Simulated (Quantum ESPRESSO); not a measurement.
# Calculated records

**ZnS (F-43m): third-order response**

It takes space group F-43m (No. 216, cubic). Conventional cell: a = 5.295 Å, b = 5.295 Å, c = 5.295 Å, α = 90.00°, β = 90.00°, γ = 90.00°. Zn has 4 S at 2.29 Å nearest. S has 4 Zn at 2.29 Å nearest. Farther neighbours and most contacts between anions are not listed.

```
method                                                                 : DFT LDA, scalar-relativistic, plane waves, PseudoDojo norm-conserving pseudopotentials
program                                                                : Quantum ESPRESSO 8.0 development, patched
settings of one run                                                    : cutoff 84 Ry, 8×8×8 k-mesh, fixed occupations, response threshold 1.00e-18, field response on, Raman on, q point (0, 0, 0)
notes                                                                  : The database entry behind the starting cell differs from later determinations by our own check (about 0.1 % short). These are harmonic frequencies at zero temperature: anharmonic shifts and linewidths and thermal expansion are left out.
space group after relaxation                                           : F-43m
volume per atom                                                        : 18.6 Å³
gap on the k-mesh                                                      : 2.13 eV
highest optical zone-centre mode (no LO-TO term)                       : 291.9 cm⁻¹
highest mode moved by the LO-TO term                                   : 347.8 cm⁻¹
mean high-frequency dielectric constant                                : 6.33
largest Born charge in size (third of the trace)                       : 1.93 e
mean static dielectric constant                                        : 8.99
imaginary optical modes at the zone centre (no q mesh in this session) : none
```

The largest Raman activity of ZnS (F-43m) lies at 292 cm⁻¹ and the strongest infrared line at 292 cm⁻¹ (transverse modes). At the LDA level the optical modes of ZnS (F-43m) at the zone centre (no LO-TO term) lie at 292 cm⁻¹.

Measured cost of this study's runs, whether or not they are used above (LDA, ZnS, 2 atoms), on shared hosts:

| program | run | k-mesh | cutoff | hardware | runs | wall time |
| --- | --- | --- | --- | --- | --- | --- |
| Quantum ESPRESSO's pw.x | SCF | 6×6×6 | 84 Ry | 4 MPI ranks of AMD EPYC (Zen 3) | 1 | 12 s |
| Quantum ESPRESSO's pw.x | cell relaxation | 8×8×8 | 101 Ry | 4 MPI ranks of AMD EPYC (Zen 3) | 1 | 1.9 min |
| Quantum ESPRESSO's pw.x | SCF | 8×8×8 | 84 Ry | 4 MPI ranks of AMD EPYC (Zen 3) | 1 | 22 s |
| Quantum ESPRESSO's ph.x | phonons by linear response | 8×8×8 | 84 Ry | 4 MPI ranks of AMD EPYC (Zen 3) | 1 | 33 min |
| Quantum ESPRESSO's dynmat.x | zone-centre modes, IR and Raman | 8×8×8 | 84 Ry | 1 thread of AMD EPYC (Zen 3) | 3 | 0.78 to 0.91 s each |
| Quantum ESPRESSO's dynmat.x | zone-centre modes, IR and Raman (altered settings) | 8×8×8 | 84 Ry | 1 thread of AMD EPYC (Zen 3) | 1 | 0.76 s |

Each time is that of one step. Some steps read the files of earlier runs, which need not all be listed here.

[Host names and launcher messages were left out of these logs when they were recorded.]

[Logs are printed without paths, hosts, clocks, repeated set-up lines and the standing remarks that a program may print on its own settings, such as how far it seeks lower states.]

[Hosts, paths, dates, database ids (printed as entryN), source tags and the programs' standing remarks are cut or masked in the printed files.]
